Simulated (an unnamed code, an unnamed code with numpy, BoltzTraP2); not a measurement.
# CaC2: electron mobility, acoustic against temperature, fitted and tested on a withheld row

System: CaC2, 1 Ca and 2 C in the cell, space group Immm. Cell as run: a = 4.034, b = 4.034, c = 4.034 Å, angles 124.9, 106.2, 98.6°, 3 atoms. From the study “CaC2: polar coupling, polarons and model mobilities”.

Method: DFT PBEsol, scalar-relativistic, plane waves, PAW (unnamed code). Settings shared by all rows: cutoff 420 eV. The relaxation-time mobilities include in-scattering, computed again from the inputs after a first pass without it. The continuum model cannot tell whether a carrier traps itself on a few atoms, as holes do in many halides and oxides. Two models stand side by side: the polaron model dresses the carrier and counts polar modes alone, while the relaxation-time model keeps the bare mass and adds acoustic and impurity scattering, so their mobilities need not agree. Hellwarth's formula also reads low where kT is well under the phonon energy, by about 3kT/2ħω. These are closed-form models on parabolic, isotropic bands, good for trends.

Models at n = N_ionised = 1e16 cm^-3; no intervalley or optical deformation scattering.

The table, with one value held back:

| temperature (K) | electron mobility, acoustic (cm²/Vs) |
| --- | --- |
| 100 | 2640 |
| 150 | 1440 |
| 200 | 935 |
| 300 | ? |
| 400 | 331 |
| 500 | 237 |
| 700 | 143 |

**Question.** Fit the rows given and predict the electron mobility, acoustic at temperature = 300 K.

**Law.** Phonon-limited mobilities often follow a power of the temperature over a limited range, a straight line of ln μ against ln T. Only rows from 200 K up are used. In symbols, ln μ = c0 + c1 ln T, with electron mobility, acoustic in cm²/Vs.

**Fit.** Least squares on 4 rows: the means are 6.01388 for ln T and 5.76838 for ln μ; the sums about the means are Sxx = 0.841449 and Sxy = -1.26099. So c1 = Sxy/Sxx = -1.4986 and c0 = 5.76838 − c1 × 6.01388 = 14.781.

| temperature (K) | ln T | ln μ | computed | fit | computed − fit |
| --- | --- | --- | --- | --- | --- |
| 200 | 5.2983 | 6.8405 | 935 | 935.4 | -0.4 |
| 400 | 5.9915 | 5.8021 | 331 | 331.0 | 0.0 |
| 500 | 6.2146 | 5.4681 | 237 | 236.9 | 0.1 |
| 700 | 6.5511 | 4.9628 | 143 | 143.1 | -0.1 |

The exponent is c1 = -1.5, so μ goes as T^-1.5 over this range. This recovers the T^(−3/2) law that the deformation-potential formula has built in.

**Prediction.** At temperature = 300 K, ln T = 5.7038, the fit gives ln μ = 6.2333, so the law predicts 509.4 cm²/Vs. The computed value is 509 cm²/Vs, within one unit of its last digit of the prediction. The row lies between fitted rows, so this is an interpolation.

Measured cost of this study's runs, whether or not they are used above (PBEsol, CaC2, 3 atoms), all on 2 threads of Arm Neoverse V1, shared host:

| program | run | k-mesh | cutoff | dense mesh | runs | wall time |
| --- | --- | --- | --- | --- | --- | --- |
| unnamed code | SCF | 6×6×6 | 420 eV | – | 1 | 1.7 s |
| unnamed code | cell relaxation | 10×10×10 | 420 eV | – | 2 | 8.4 to 29 s each |
| unnamed code | SCF | 10×10×10 | 420 eV | – | 1 | 3.6 s |
| unnamed code | SCF, dense-mesh levels and bands, from a saved state | 10×10×10 | 420 eV | 12×12×12 | 1 | 8.8 s |
| unnamed code | SCF and states at listed k-points, from a saved state | 10×10×10 | 420 eV | – | 3 | 4.4 to 7 s each |
| BoltzTraP2 | BoltzTraP2 interpolation and integration | – | – | 12×12×12 | 1 | 4.3 s |
| unnamed code | relaxation of atoms and states at listed k-points | 8×8×8 | 420 eV | – | 8 | 5 to 8.6 s each |
| unnamed code | relaxation of atoms | 8×8×8 | 420 eV | – | 1 | 5.2 s |
| unnamed code | DFPT phonons | 10×10×10 | 420 eV | – | 1 | 3.1 min |

[Hosts, paths, dates, database ids (printed as entryN), source tags and the programs' standing remarks are cut or masked in the printed files.]
